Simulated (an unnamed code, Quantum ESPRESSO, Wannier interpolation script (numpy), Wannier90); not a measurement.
# SiOs: spin Hall conductivity from Wannier functions, part 2 of 2

How well does SiOs turn a charge current into a spin current?

Quantum ESPRESSO and Wannier90; PBE, plane waves, spinors with spin–orbit coupling; Wannier interpolation.

So far. Step 2 (The state with spin–orbit coupling): The run, held to time reversal, converged; its Fermi energy lies at 20.94 eV on this program's zero.

## Step 7: Check of the interpolation

Level of this step: PBE plane-wave DFT on spinors with spin-orbit coupling, PseudoDojo norm-conserving fully relativistic potentials; Wannier interpolation (Wannier90).

Before any sum the model is held against the path.

w.win

```
(the same file with)
geninterp = true
```

Launch:

```
$ OMP_NUM_THREADS=1 postw90.x w > geninterp.out
```

The program printed:

```text
[excerpt: banners, tables of k-points and intermediate centres left out]
                                    SYSTEM
                                    ------
                              Lattice Vectors (Ang)
                    a_1     2.937789   0.000000   0.000000
                    a_2     0.000000   2.937789   0.000000
                    a_3     0.000000   0.000000   2.937789
                   Unit Cell Volume:      25.35489  (Ang^3)
                        Reciprocal-Space Vectors (Ang^-1)
                    b_1     2.138746   0.000000   0.000000
                    b_2     0.000000   2.138746   0.000000
                    b_3     0.000000   0.000000   2.138746
 *----------------------------------------------------------------------------*
 |   Site       Fractional Coordinate          Cartesian Coordinate (Ang)     |
 +----------------------------------------------------------------------------+
 | si   1   0.50000   0.50000   0.50000   |    1.46889   1.46889   1.46889    |
 | os   1   0.00000   0.00000   0.00000   |    0.00000   0.00000   0.00000    |
 *----------------------------------------------------------------------------*
 *-------------------------------- POSTW90 -----------------------------------*
 |  Number of Wannier Functions               :                26             |
 |  Number of electrons per state             :                 1             |
 |  Scissor shift applied to conduction bands :             0.000             |
 |  Number of valence bands                   :       not defined             |
 |  Fermi energy (eV)                         :             0.000             |
 |  Output verbosity (1=low, 5=high)          :                 1             |
 |  Timing Level (1=low, 5=high)              :                 1             |
[... cut ...]
 |  Global interpolation k-points defined     :                 F             |
 *----------------------------------------------------------------------------*
 *----------------------------------------------------------------------------*
 *------------------------Generic Band Interpolation--------------------------*
 |  Compute Properties at given k-points      :                 T             |
 |  Calculate band gradients                  :                 F             |
 |  Write data into a single file             :                 T             |
 *----------------------------------------------------------------------------*
 *---------------------------------- K-MESH ----------------------------------*
 +----------------------------------------------------------------------------+
 |                    Distance to Nearest-Neighbour Shells                    |
 |                    ------------------------------------                    |
 |          Shell             Distance (Ang^-1)          Multiplicity         |
 |          -----             -----------------          ------------         |
 +----------------------------------------------------------------------------+
 | The b-vectors are chosen automatically                                     |
 | The following shells are used:                       1                     |
 +----------------------------------------------------------------------------+
 |                        Shell   # Nearest-Neighbours                        |
 |                        -----   --------------------                        |
 |                          1               6                                 |
 +----------------------------------------------------------------------------+
 | Completeness relation is fully satisfied [Eq. (B1), PRB 56, 12847 (1997)]  |
 +----------------------------------------------------------------------------+
 |                  b_k Vectors (Ang^-1) and Weights (Ang^2)                  |
 |                  ----------------------------------------                  |
 |            No.         b_k(x)      b_k(y)      b_k(z)        w_b           |
 |            ---        --------------------------------     --------        |
 +----------------------------------------------------------------------------+
 |                           b_k Directions (Ang^-1)                          |
 |                           -----------------------                          |
 |            No.           x           y           z                         |
 |            ---        --------------------------------                     |
 +----------------------------------------------------------------------------+
 Reading restart information from file w.chk :
 written on   at 21:52:56 ... done
 *---------------------------------------------------------------------------*
 |                      Generic Band Interpolation routines                  |
 *---------------------------------------------------------------------------*
 |                                All done.                                  |
 *---------------------------------------------------------------------------*
 *===========================================================================*
 *===========================================================================*
 All done: postw90 exiting
```

Wannier model against the run's bands. The electronic bands at the labelled points (eV, zero at the Fermi level; # counts the bands kept):

```csv
point,#5,#6,#7,#8,#9,#10,#11,#12
Γ,-0.75,-0.75,-0.75,-0.75,-0.08,-0.08,1.63,1.63
halfway,-2.69,-2.69,-2.31,-2.31,-0.28,-0.28,0.38,0.38
X,-3.72,-3.72,-3.35,-3.35,-0.05,-0.05,1.78,1.78
halfway,-3.92,-3.92,-3.06,-3.06,-1.46,-1.46,1.61,1.61
M,-4.31,-4.31,-2.71,-2.71,-2.39,-2.39,1.47,1.47
halfway,-3.57,-3.57,-2.33,-2.33,-1.58,-1.58,1.47,1.47
Γ,-0.75,-0.75,-0.75,-0.75,-0.08,-0.08,1.63,1.63
halfway,-4.03,-4.03,-2.84,-2.84,-2.46,-2.46,3.15,3.15
R,-3.60,-3.60,0.76,0.76,1.64,1.64,1.64,1.64
halfway,-3.23,-3.23,-2.52,-2.52,-1.11,-1.11,1.75,1.75
X,-3.72,-3.72,-3.35,-3.35,-0.05,-0.05,1.78,1.78
```

The same for DFT:

```csv
point,#5,#6,#7,#8,#9,#10,#11,#12
Γ,-0.75,-0.75,-0.75,-0.75,-0.08,-0.08,1.63,1.63
X,-3.72,-3.72,-3.35,-3.35,-0.05,-0.05,1.72,1.72
M,-4.30,-4.30,-2.69,-2.69,-2.37,-2.37,1.44,1.44
Γ,-0.75,-0.75,-0.75,-0.75,-0.08,-0.08,1.63,1.63
R,-3.59,-3.59,0.87,0.87,1.59,1.59,1.59,1.59
X,-3.72,-3.72,-3.35,-3.35,-0.05,-0.05,1.72,1.72
```

This step gave:

```yaml
miss_along_the_path_near_the_fermi_energy_r_m_s: 0.0234 eV
miss_along_the_path_near_the_fermi_energy_largest: 0.1022 eV
```

## Step 8: Berry-phase sums

The spin Berry curvature peaks sharply where spin–orbit coupling splits states near the Fermi energy, so the sum is repeated on finer meshes, and a temperature smooths the occupation step.

A script takes Wannier90's subspace and gauge as they are, with no iterations of its own, and reads the exact spin matrices. Pairs of states closer than 0.02 eV are damped in the spin and orbital sums (the key broadening serves the optics alone). Meshes are rounded to multiples of the Wannier mesh, and the results are averaged over the point group, which imposes its zeros and equalities. The key l_leaves_out drops the listed p shells from the orbital operator. 

berry.in

```
seed = w
model = wannier90
reduce_mesh = true
fermi_energy = 20.93575
temperature = 100
threads = 2
electrons = 12
meshes = 35 35 35  70 70 70  105 105 105
outer_window = 6.6 57.35
frozen_window = 6.6 23.94
l_leaves_out = 4  # p shells of the metals
broadening = 0.05
```

Launch:

```
$ python berry.py berry.in
```

The program printed:

```text
Wannier interpolation of Berry-phase quantities

 bands 54, functions 26, k-points 125 (5 5 5), neighbours 6
 states in the outer window: 48 to 52; frozen: 12 to 18
 subspace: Omega_I = 22.6799 A^2 [...]; least singular value of the projections 1.42e-01; [...]; share on the trial orbitals 0.9754
 total spread 38.7130 A^2
   n      centre (A)                     spread (A^2)
   1    1.4689    1.4689    1.4689     1.2231
   2    1.4689    1.4689    1.4689     1.2231
   3    1.4689    1.4689    1.4689     1.2765
   4    1.4689    1.4689    1.4689     1.2765
   5    1.4689    1.4689    1.4689     1.2765
   6    1.4689    1.4689    1.4689     1.2765
[...]
sums are averaged over 96 operations of the point group (48 with time reversal)
 Fermi level of the model for 12 electrons at 100 K: 21.0116 eV (+76 meV from the typed one)
 model ready after 6 s

 anomalous Hall conductivity at the Fermi level (S/cm)
   mesh            T = 0: yz          zx          xy    |  T: yz          zx          xy       seconds   points summed
   35   35   35          0.0         0.0         0.0  |         0.0         0.0         0.0      24.9     42875
   70   70   70          0.0         0.0         0.0  |         0.0         0.0         0.0       8.7     15000
  105  105  105          0.0         0.0         0.0  |         0.0         0.0         0.0      20.7     35750
 mesh 35 35 35: spin Hall z:xy x:yz y:zx    -285.6    -285.6    -285.6; orbital    2189.4    2189.4    2189.4; Nernst   0.000   0.000   0.000
 mesh 70 70 70: spin Hall z:xy x:yz y:zx    -294.5    -294.5    -294.5; orbital    2195.3    2195.3    2195.3; Nernst   0.000   0.000   0.000
 mesh 105 105 105: spin Hall z:xy x:yz y:zx    -292.7    -292.7    -292.7; orbital    2195.3    2195.3    2195.3; Nernst   0.000   0.000   0.000
 largest part removed by the averaging on the shifted mesh 35 35 35 (noise of model and mesh): ahc 0, shc 11, ohc 19

 at the Fermi level, T = 100 K: states below 12.000, density of states 0.254 /eV a cell
[...]
plasma energies xx yy zz (eV):    4.831    4.831    4.831
[...]
spin Hall conductivity ((hbar/e) S/cm); rows current, columns field
   x         0.0        0.0        0.0
             0.0        0.0     -292.7
             0.0      292.7        0.0
   y         0.0        0.0      292.7
             0.0        0.0        0.0
          -292.7        0.0        0.0
   z         0.0     -292.7        0.0
           292.7        0.0        0.0
             0.0        0.0        0.0
 orbital (atom-centred) Hall conductivity ((hbar/e) S/cm); rows current, columns field
   x         0.0        0.0        0.0
             0.0        0.0     2195.3
             0.0    -2195.3        0.0
   y         0.0        0.0    -2195.3
             0.0        0.0        0.0
          2195.3        0.0        0.0
   z         0.0     2195.3        0.0
         -2195.3        0.0        0.0
             0.0        0.0        0.0
[...]
done after 61 s
```

Run time: 61 s. Hardware: 2 threads; peak memory 0.38 GiB.

Counting electrons on the dense mesh moves the Fermi energy by +76 meV from the typed one; the mesh and smearing of the self-consistent run and the miss of the model all enter. All sums of the script use the moved value.

The model follows the run's bands within 1.5 eV of the Fermi energy to 23 meV r.m.s. and 102 meV at worst, inside the 50 and 400 meV that were set as limits.

On the meshes from coarse to fine the spin Hall component z:xy at 100 K reads -286, -294 and -293 (hbar/e) S/cm. The last step changes it by under 1 %, so at the Fermi energy the sum has settled for this model.

T = 100 K, mesh [105, 105, 105]. The spin Hall conductivity, z:xy = x:yz = y:zx by shift of the Fermi energy, zero at the neutral filling:

shift of the Fermi energy (eV), spin Hall conductivity, z:xy = x:yz = y:zx ((hbar/e) S/cm) and a bar from the least value:
```
    -1.50        223 ############################
    -1.35        268 ##############################
    -1.20        123 #######################
    -1.05         48 ###################
    -0.95         61 ####################
    -0.80         92 #####################
    -0.65          4 #################
    -0.50        -29 ###############
    -0.35       -143 ##########
    -0.20       -340 
    -0.05       -319 #
     0.00       -293 ##
     0.05       -199 #######
     0.20        -65 ##############
     0.35        -64 ##############
     0.50        -76 #############
     0.65        -89 ############
     0.80        -99 ############
     0.95       -108 ###########
     1.05       -111 ###########
     1.20       -113 ###########
     1.35       -104 ############
     1.50        -71 #############
```

Lorentzian half width 0.05 eV; sound only where both levels lie in the frozen window. Table of interband conductivity, Re xx = Re yy = Re zz by photon energy:

```csv
photon energy (eV),"interband conductivity, Re xx = Re yy = Re zz (S/cm)"
0.000,846
0.200,2271
0.400,7679
0.600,4052
0.800,3207
1.000,3125
1.200,1762
1.400,1471
1.600,1392
1.800,1555
2.000,1938
2.200,2780
2.400,3908
2.600,5560
2.800,6796
3.000,7869
3.200,8671
3.400,10019
3.600,10241
3.800,8425
4.000,8599
4.200,9412
4.400,7756
4.600,6345
4.800,6010
5.000,6973
5.200,7096
5.400,7704
5.600,7068
5.800,6695
6.000,7272
```

## Step 9: Spin Hall conductivity by postw90

postw90 gives one component by its own formula, as a check of size and sign.

w.win

```
(the same file with)
berry = true
berry_task = shc
shc_method = qiao
berry_kmesh = 20 20 20
shc_alpha = 1
shc_beta = 2
shc_gamma = 3
kubo_adpt_smr = false
kubo_smr_fixed_en_width = 0.05
fermi_energy_min = 19.9358
fermi_energy_max = 21.9358
fermi_energy_step = 0.1
```

Launch:

```
$ OMP_NUM_THREADS=1 mpirun -n 2 postw90.x w > shc.out
```

The program printed:

```text
[excerpt: banners, tables of k-points and intermediate centres left out]
                                    SYSTEM
                                    ------
                              Lattice Vectors (Ang)
                    a_1     2.937789   0.000000   0.000000
                    a_2     0.000000   2.937789   0.000000
                    a_3     0.000000   0.000000   2.937789
                   Unit Cell Volume:      25.35489  (Ang^3)
                        Reciprocal-Space Vectors (Ang^-1)
                    b_1     2.138746   0.000000   0.000000
                    b_2     0.000000   2.138746   0.000000
                    b_3     0.000000   0.000000   2.138746
 *----------------------------------------------------------------------------*
 |   Site       Fractional Coordinate          Cartesian Coordinate (Ang)     |
 +----------------------------------------------------------------------------+
 | si   1   0.50000   0.50000   0.50000   |    1.46889   1.46889   1.46889    |
 | os   1   0.00000   0.00000   0.00000   |    0.00000   0.00000   0.00000    |
 *----------------------------------------------------------------------------*
 *-------------------------------- POSTW90 -----------------------------------*
 |  Number of Wannier Functions               :                26             |
 |  Number of electrons per state             :                 1             |
 |  Scissor shift applied to conduction bands :             0.000             |
 |  Number of valence bands                   :       not defined             |
 |  Fermi energy     :      21 steps from   19.936 to   21.936 eV             |
 |  Output verbosity (1=low, 5=high)          :                 1             |
 |  Timing Level (1=low, 5=high)              :                 1             |
[... cut ...]
 +----------------------------------------------------------------------------+
 | Completeness relation is fully satisfied [Eq. (B1), PRB 56, 12847 (1997)]  |
 +----------------------------------------------------------------------------+
 |                  b_k Vectors (Ang^-1) and Weights (Ang^2)                  |
 |                  ----------------------------------------                  |
 |            No.         b_k(x)      b_k(y)      b_k(z)        w_b           |
 |            ---        --------------------------------     --------        |
 +----------------------------------------------------------------------------+
 |                           b_k Directions (Ang^-1)                          |
 |                           -----------------------                          |
 |            No.           x           y           z                         |
 |            ---        --------------------------------                     |
 +----------------------------------------------------------------------------+
 Reading restart information from file w.chk :
 written on   at 21:52:56 ... done
 Reading overlaps from w.mmn in get_AA_R
 Reading spin matrices from w.spn in get_SS_R : Created
 Reading spin matrices from w.spn in get_SHC_R : Created
 Reading overlaps from w.mmn in get_SHC_R
 Properties calculated in module  b e r r y
   * Spin Hall Conductivity
     Qiao's SHC (Phys.Rev.B 98.214402)
     Fermi energy scan
 Calculation started
   k-points       wall      diff
 Interpolation grid: 20 20 20
 Using fixed smearing
       fixed smearing width    0.050 eV
 Output data files related to Spin Hall conductivity:
   * w-shc-fermiscan.dat
 All done: postw90 exiting
```

T = 0 K, mesh [20, 20, 20]. Spin Hall conductivity, z:xy against shift of the Fermi energy, zero at the Fermi energy typed for the model:

```csv
shift of the Fermi energy (eV),"spin Hall conductivity, z:xy ((hbar/e) S/cm)"
-1.000,158
-0.900,-105
-0.800,-38.2
-0.700,137
-0.600,84
-0.500,1.4
-0.400,-136
-0.300,-209
-0.200,-191
-0.100,-1540
0.000,-423
0.100,-332
0.200,-101
0.300,-87
0.400,-88.6
0.500,-93.9
0.600,-108
0.700,-115
0.800,-117
0.900,-170
1.000,-165
```

The scan is centred on the Fermi energy typed for the model. At zero temperature and on this coarse mesh it is a rough check: at zero shift it gives -423, and the dense sum at 100 K gave -293 for this component, at a Fermi energy moved by +76 meV. The two also damp close pairs of states differently (0.05 and 0.02 eV), which matters where spin–orbit splittings are that small.

## Step 10: Size in conductance quanta

The volume an atom is 12.68 Å³, and its cube root, d = 2.33 Å, serves as a length scale. One conductance quantum over that length gives (e²/h)/d = 3.874×10⁻⁵ S / 2.33×10⁻⁸ cm = 1663 S/cm. The computed -293 (ħ/e) × S/cm is -0.18 of that. For a sample with a resistivity of 50 μΩ cm (σ = 2×10⁴ S/cm, a value assumed for the example) the spin Hall angle, θ = (2e/ħ) σ_s/σ, would be 2 × -293/20000 = -2.9 %; authors who leave out the factor 2 quote half of that.

## Step 11: Results

| Property | Result |
| --- | --- |
| spin Hall conductivity z:xy (spin:current,field) at 100 K | -293 (hbar/e) S/cm |
| Wannier functions | 26, miss along the path 23 meV r.m.s. near the Fermi energy |

In words: The spin Hall conductivity z:xy is -293 (hbar/e) S/cm. Within ±1.0 eV this spin Hall component is largest in size, about -340, with the Fermi energy shifted by -0.20 eV, and it changes sign in that range; away from zero shift the mesh wasn't checked. Only the intrinsic part is computed; wherever there are carriers, scattering adds side-jump and skew parts of either sign. The cell comes from a database of computed structures and need not be a phase that has been made.

[Logs and program files are shortened in this print: banners, set-up blocks, solver, clock and traceback lines can be left out without a mark of their own.]

[Logs are printed without paths, hosts, clocks, repeated set-up lines and the standing remarks that a program may print on its own settings, such as how far it seeks lower states.]

[Hosts, paths, dates, database ids (printed as entryN), source tags and the programs' standing remarks are cut or masked in the printed files.]

[Where a cell is said to come from a database of computed structures, the database is the Materials Project.]

[Lattice constants of own cells that a recipe calls measured were typed without a cited source.]

[This study's Quantum ESPRESSO runs used version 7.5.]
